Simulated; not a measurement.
# ZnIn2S4 (Fd-3m): the gap up the ladder of methods, part 2 of 2

What gap does each level of theory give for ZnIn2S4 (Fd-3m), and in what time?

Density functionals, hybrids and G0W0, plane waves, PAW. Known limits of the many-body steps: finite bands, screening cutoff and k mesh; no spin-orbit coupling in G0W0; d shells not analysed.

So far. Step 5 (HSE06+SOC on the 2×2×2 mesh): Over mesh and listed points the gap is 2.479 eV, from k = (0.300, 0.300, 0.600) to k = Γ. The least direct gap found is 2.576 eV, at k = Γ. On the 2×2×2 mesh alone the same run gives 2.499 eV, so that mesh misses an edge of HSE06+SOC: 2.499 − 2.479 = +0.020 eV. HSE06+SOC against HSE06: 2.479 − 2.480 = −0.001 eV, with the same mesh, set of files (read in its fully relativistic form for the spin-orbit run) and cutoff, and both edges at the same k points.

In doubt: masses and optical values from hybrid runs of this build are listed as unsure (steps 7, 8), which bears on the screening that GW takes from such a start.

### Step 7. G0W0@HSE06, 4×4×4 mesh, 1494 empty bands, screening to 170 eV, hard PAW files

This step: G0W0 on HSE06, plane waves, PAW.

input.yaml reads:

```yaml
crystal:
  lattice:
    - [0.0, 5.295, 5.295]
    - [5.295, 0.0, 5.295]
    - [5.295, 5.295, 0.0]
  atoms:
    - { symbol: Zn, position: [0.5, 0.5, 0.5] }
    - { symbol: Zn, position: [0.75, 0.75, 0.75] }
    - { symbol: In, position: [0.125, 0.125, 0.125] }
    - { symbol: In, position: [0.625, 0.125, 0.125] }
    - { symbol: In, position: [0.125, 0.125, 0.625] }
    - { symbol: In, position: [0.125, 0.625, 0.125] }
    - { symbol: S, position: [0.3710358026, 0.3710358026, 0.3710358026] }
    - { symbol: S, position: [0.3631074078, 0.8789641974, 0.8789641974] }
    - { symbol: S, position: [0.3710358026, 0.3710358026, 0.8868925922] }
    - { symbol: S, position: [0.8789641974, 0.3631074078, 0.8789641974] }
    - { symbol: S, position: [0.8868925922, 0.3710358026, 0.3710358026] }
    - { symbol: S, position: [0.8789641974, 0.8789641974, 0.8789641974] }
    - { symbol: S, position: [0.3710358026, 0.8868925922, 0.3710358026] }
    - { symbol: S, position: [0.8789641974, 0.8789641974, 0.3631074078] }
kpoints:
  mp_grid: { grid: [4, 4, 4] }
hamiltonian:
  xc: hse06
  pseudopotentials: { kind: paw, source: dft }
scf:
  occupations: { method: fixed }
gw:
  n_empty_bands: 1494
  ecut_chi: 170.0
  qp_bands: [v4, c4]
  qp_kpoints: band_edges
  screening: { model: contour_deformation }
```

On the command line:

```
$ dft run input.yaml --threads 16 --pin off --max-ram 82944MiB --backend cuda --events-out ev --progress --plain --runs-dir out --devices 1 --max-vram 78GiB
```

Numbers of over 12 decimals in the logs are rounded to 6 here.

The log of the run:

```text
GPUs: using 1 of 1 available (devices: 1).
[...]
Crystal: 14 atoms, lattice volume = 296.912 Å³
Basis set: ecut = 710 eV, 12675 PW (Γ)
Bands: 104, of which v1, the nominal top of the filled ones, is band 86 counted from 1 (85 counted from 0)
Symmetry: 48 space group operations
[...]
k-points: 8 of 64
[...]
1    87     10.1618    -9.4169    -3.7126   -13.1879  0.8177    10.2202    10.2202  root
     1    88     10.3289    -9.3658    -3.6906   -13.1125  0.8166    10.3850    10.3849  root
     1    89     10.3289    -9.3658    -3.6906   -13.1125  0.8166    10.3850    10.3849  root
[...]
7    87     11.6090   -10.3395    -4.0907   -14.5445  0.8024    11.7233    11.7232  root
     7    88     11.6090   -10.3395    -4.0907   -14.5445  0.8024    11.7233    11.7232  root
     7    89     11.8277   -10.8015    -4.1659   -15.0737  0.8026    11.9340    11.9339  root
     7    90     11.8277   -10.8015    -4.1659   -15.0737  0.8026    11.9340    11.9339  root
```

The job ended after 5.9 min (1 × NVIDIA GB200 (shared by 2 runs) with 16 threads of Arm Neoverse V2, shared host; peak memory 10 GiB).

This step gave:

```
bands summed                                    : 1580
RPA ε∞ on this mesh (eigenvalues)               : 5.387, 5.387, 5.387
plane waves in the screening matrix             : 1459
G0W0 gap over the corrected points              : 2.844 eV
k of the valence top                            : 0, 0.25, -0.25
k of the conduction bottom                      : 0, 0, 0
starting gap on the mesh                        : 2.471 eV
Z at the valence top                            : 0.7835
Z at the conduction bottom                      : 0.8199
least direct G0W0 gap over the corrected points : 2.969 eV
```

Over all 8 irreducible mesh points the G0W0 gap is 2.844 eV, from k = (0.000, 0.250, -0.250) to k = Γ. The HSE06 gap of this run on the mesh is 2.471 eV. The two states that bound the G0W0 gap lie that far apart at the start, so the correction of the gap is 2.844 − 2.471 = +0.373 eV. G0W0@HSE06 against G0W0@LDA with 1580 bands (a further run, in the table below): 2.844 − 2.192 = +0.652 eV, with the same mesh, files and cutoffs, and both edges at the same k points.

### Step 8. G0W0@PBE0, 4×4×4 mesh, 1494 empty bands, screening to 170 eV, hard PAW files

This step: G0W0 on PBE0, plane waves, PAW.

Changes to input.yaml since step 7:

```diff
@@ -23,3 +23,3 @@
 hamiltonian:
-  xc: hse06
+  xc: pbe0
   pseudopotentials: { kind: paw, source: dft }
```

The log of the run:

```text
GPUs: using 1 of 1 available (devices: 1).
[...]
Crystal: 14 atoms, lattice volume = 296.912 Å³
Basis set: ecut = 710 eV, 12675 PW (Γ)
Bands: 104, of which v1, the nominal top of the filled ones, is band 86 counted from 1 (85 counted from 0)
Symmetry: 48 space group operations
[...]
k-points: 8 of 64
[...]
1    87     10.4887    -9.4088    -3.6451   -12.8648  0.8290    10.2998    10.2995  root
     1    88     10.6650    -9.3294    -3.6177   -12.7461  0.8281    10.4643    10.4640  root
     1    89     10.6650    -9.3294    -3.6177   -12.7461  0.8281    10.4643    10.4640  root
[...]
7    87     11.9700   -10.3064    -4.0022   -14.1568  0.8151    11.8184    11.8181  root
     7    88     11.9700   -10.3064    -4.0022   -14.1568  0.8151    11.8184    11.8181  root
     7    89     12.1847   -10.7785    -4.0764   -14.7011  0.8152    12.0310    12.0308  root
     7    90     12.1847   -10.7785    -4.0764   -14.7011  0.8152    12.0310    12.0308  root
```

Run time: 5.9 min. Hardware: 1 × NVIDIA GB200 (shared by 2 runs) with 16 threads; peak memory 10 GiB; 14 min of CPU time.

This step gave:

```yaml
bands_summed: 1580
rpa_eps_infinity_on_this_mesh_eigenvalues: 4.930, 4.930, 4.930
plane_waves_in_the_screening_matrix: 1459
g0w0_gap_over_the_corrected_points: 3.022 eV
k_of_the_valence_top: 0, 0.25, -0.25
k_of_the_conduction_bottom: 0, 0, 0
starting_gap_on_the_mesh: 3.121 eV
z_at_the_valence_top: 0.7970
z_at_the_conduction_bottom: 0.8305
least_direct_g0w0_gap_over_the_corrected_points: 3.151 eV
```

Over all 8 irreducible mesh points the G0W0 gap is 3.022 eV, from k = (0.000, 0.250, -0.250) to k = Γ. The PBE0 gap of this run on the mesh is 3.121 eV. The two states that bound the G0W0 gap lie that far apart at the start, so the correction of the gap is 3.022 − 3.121 = −0.099 eV. G0W0@PBE0 against G0W0@HSE06 with 1580 bands: 3.022 − 2.844 = +0.178 eV, with the same mesh, files and cutoffs, and both edges at the same k points.

### Step 9. The ladder

Each gap is the least one over the points named; times are wall times on shared hosts, not benchmarks. A G0W0 time includes the run's own self-consistent start. Runs with listed points see these and the mesh alone, so an edge that moves elsewhere is missed. Rows marked * are further runs, not shown as steps, whose inputs differ from the G0W0 step on the same start in the columns given; solver thresholds can differ too.

| level | mesh | files, cutoff | bands summed, screening | points | gap (eV) | valence top | conduction bottom | least direct gap (eV) | time |
| --- | --- | --- | --- | --- | --- | --- | --- | --- | --- |
| LDA | 4×4×4 | soft_2 PAW, 420 eV | - | mesh and path | 1.109 | (0.300, 0.300, 0.600) | Γ | 1.218 | 2 s |
| LDA+SOC | 4×4×4 | soft_2 PAW, 420 eV | - | mesh and listed points | 1.111 | (0.300, 0.300, 0.600) | Γ | 1.200 | 2 s |
| HSE06 | 2×2×2 | soft_2 PAW, 420 eV | - | mesh and listed points | 2.480 | (0.300, 0.300, 0.600) | Γ | 2.596 | 6 s |
| HSE06+SOC | 2×2×2 | soft_2 PAW, 420 eV | - | mesh and listed points | 2.479 | (0.300, 0.300, 0.600) | Γ | 2.576 | 31 s |
| G0W0@LDA* | 4×4×4 | hard PAW, 710 eV | 863, 110 eV | all 8 irreducible mesh points | 2.199 | (0.000, 0.250, -0.250) | Γ | 2.313 | 37 s |
| G0W0@LDA* | 4×4×4 | hard PAW, 710 eV | 1580, 170 eV | all 8 irreducible mesh points | 2.192 | (0.000, 0.250, -0.250) | Γ | 2.308 | 92 s |
| G0W0@LDA | 4×4×4 | hard PAW, 710 eV | 3077, 270 eV | all 8 irreducible mesh points | 2.193 | (0.000, 0.250, -0.250) | Γ | 2.308 | 6.4 min |
| G0W0@HSE06 | 4×4×4 | hard PAW, 710 eV | 1580, 170 eV | all 8 irreducible mesh points | 2.844 | (0.000, 0.250, -0.250) | Γ | 2.969 | 5.9 min |
| G0W0@PBE0 | 4×4×4 | hard PAW, 710 eV | 1580, 170 eV | all 8 irreducible mesh points | 3.022 | (0.000, 0.250, -0.250) | Γ | 3.151 | 5.9 min |

### Step 10. What came out

| Property | Result |
| --- | --- |
| LDA, over mesh and path | 1.109 eV |
| LDA+SOC, over mesh and listed points | 1.111 eV |
| HSE06, over mesh and listed points | 2.480 eV |
| HSE06+SOC, over mesh and listed points | 2.479 eV |
| G0W0@LDA (3077 bands, 4×4×4), over all 8 irreducible mesh points | 2.193 eV |
| G0W0@HSE06, over all 8 irreducible mesh points | 2.844 eV |
| G0W0@PBE0, over all 8 irreducible mesh points | 3.022 eV |
| known limits | finite bands, screening cutoff and k mesh; no spin-orbit coupling in G0W0; d shells not analysed |

The rows run from 1.109 eV (LDA) to 3.022 eV (G0W0@PBE0). They differ in mesh, files, plane-wave cutoff, bands and screening cutoff of G0W0 and the points over which the gap was sought as well as in level, so only pairs that share these are like for like. LDA+SOC against LDA: 1.111 − 1.109 = +0.002 eV, with the same mesh, set of files (read in its fully relativistic form for the spin-orbit run) and cutoff, and both edges at the same k points. The spin-orbit run sees mesh and listed points alone, so its gap is an upper bound: the coupling can move an edge off these points, and the change over the zone, its sign included where it is small, is not known. HSE06+SOC against HSE06: 2.479 − 2.480 = −0.001 eV, with the same mesh, set of files (read in its fully relativistic form for the spin-orbit run) and cutoff, and both edges at the same k points. The spin-orbit run sees mesh and listed points alone, so its gap is an upper bound: the coupling can move an edge off these points, and the change over the zone, its sign included where it is small, is not known. G0W0@HSE06 against G0W0@LDA with 1580 bands: 2.844 − 2.192 = +0.652 eV, with the same mesh, files and cutoffs, and both edges at the same k points. G0W0@PBE0 against G0W0@HSE06 with 1580 bands: 3.022 − 2.844 = +0.178 eV, with the same mesh, files and cutoffs, and both edges at the same k points. G0W0@LDA (3077 bands, 4×4×4) moves the gap of its own start on the mesh by 2.193 − 1.113 = +1.080 eV, between the same two levels. Over mesh and path, LDA puts the valence top at k = (0.300, 0.300, 0.600), where no G0W0 correction was computed. The G0W0 gap over the whole zone is therefore not known from this run; at its settings it can only be equal to or under the 2.193 eV found, and no correction is carried over from another point. For the start itself the gap is 1.109 eV over mesh and path and 1.113 eV on the mesh of the G0W0 run, in runs that differ in files (soft_2 PAW and hard PAW) and plane-wave cutoff (420 eV and 710 eV). G0W0@HSE06 moves the gap of its own start on the mesh by 2.844 − 2.471 = +0.373 eV, between the same two levels. Over mesh and listed points, HSE06 puts the valence top at k = (0.300, 0.300, 0.600), which is no corrected point. The start's gap on the mesh of the G0W0 run, 2.471 eV, is no wider than the 2.480 eV found there (the runs differ in mesh (2×2×2 and 4×4×4), files (soft_2 PAW and hard PAW) and plane-wave cutoff (420 eV and 710 eV)), so it is not shown that this mesh misses an edge. Levels at other points were not corrected, so a lower G0W0 gap elsewhere in the zone is not ruled out. G0W0@PBE0 moves the gap of its own start on the mesh by 3.022 − 3.121 = −0.099 eV, between the same two levels. No PBE0 run over points off the mesh is shown, so for G0W0@PBE0 the gap over the whole zone is not known. What spin-orbit coupling does to the G0W0 levels was not computed, so no sum with the G0W0 gap is formed. For G0W0@LDA: from 863 bands and 110 eV to 3077 bands and 270 eV the gap moves by 2.193 − 2.199 = −0.006 eV (rung by rung 2.199, 2.192, 2.193 eV); bands and screening cutoff rise together, so their parts are not told apart. The three highest rungs (2.199, 2.192, 2.193 eV) lie within 0.01 eV and show no trend, so no line is drawn. The other G0W0 rows are shown at one basis each (1580 bands), so their distance from the limit is not known here. The G0W0 runs are scalar-relativistic. One-shot GW is known to converge slowly in bands for compounds with shallow d shells. The cell holds In and Zn; the filling of the d shell and its place against the gap were not analysed here. No pair of G0W0 runs that differ in the mesh alone is shown (4×4×4 is a supercell whose nearest images lie 30 Å apart), so the error from the mesh is not known here. G0W0 is shown with one set of atomic data (hard PAW), so the error from the files is not known here.

[Paths, hosts, dates, memory and timing lines, banners, echoed tables and standing remarks are left out of the program output.]

[Logs are printed without paths, hosts, clocks, repeated set-up lines and the standing remarks that a program may print on its own settings, such as how far it seeks lower states.]

[Runs of the session that timed out or met a known fault of the program may be left out.]

[Cells called generated may have been cut or substituted from an entry of the Crystallography Open Database or the Materials Project.]

[Hosts, paths, dates, database ids (printed as entryN), source tags and the programs' standing remarks are cut or masked in the printed files.]

[Where an RPA ε∞ is given, it is that of the G0W0 mesh and is not shown converged in it. Names of k-points follow the symmetry that the program found, which can be lower than the space group named. Band edges on a path are those of the sampled points; other points can move an edge, and change direct to indirect where valleys lie close.]

[Hybrid gaps are those of their k-mesh and are not shown converged in it.]
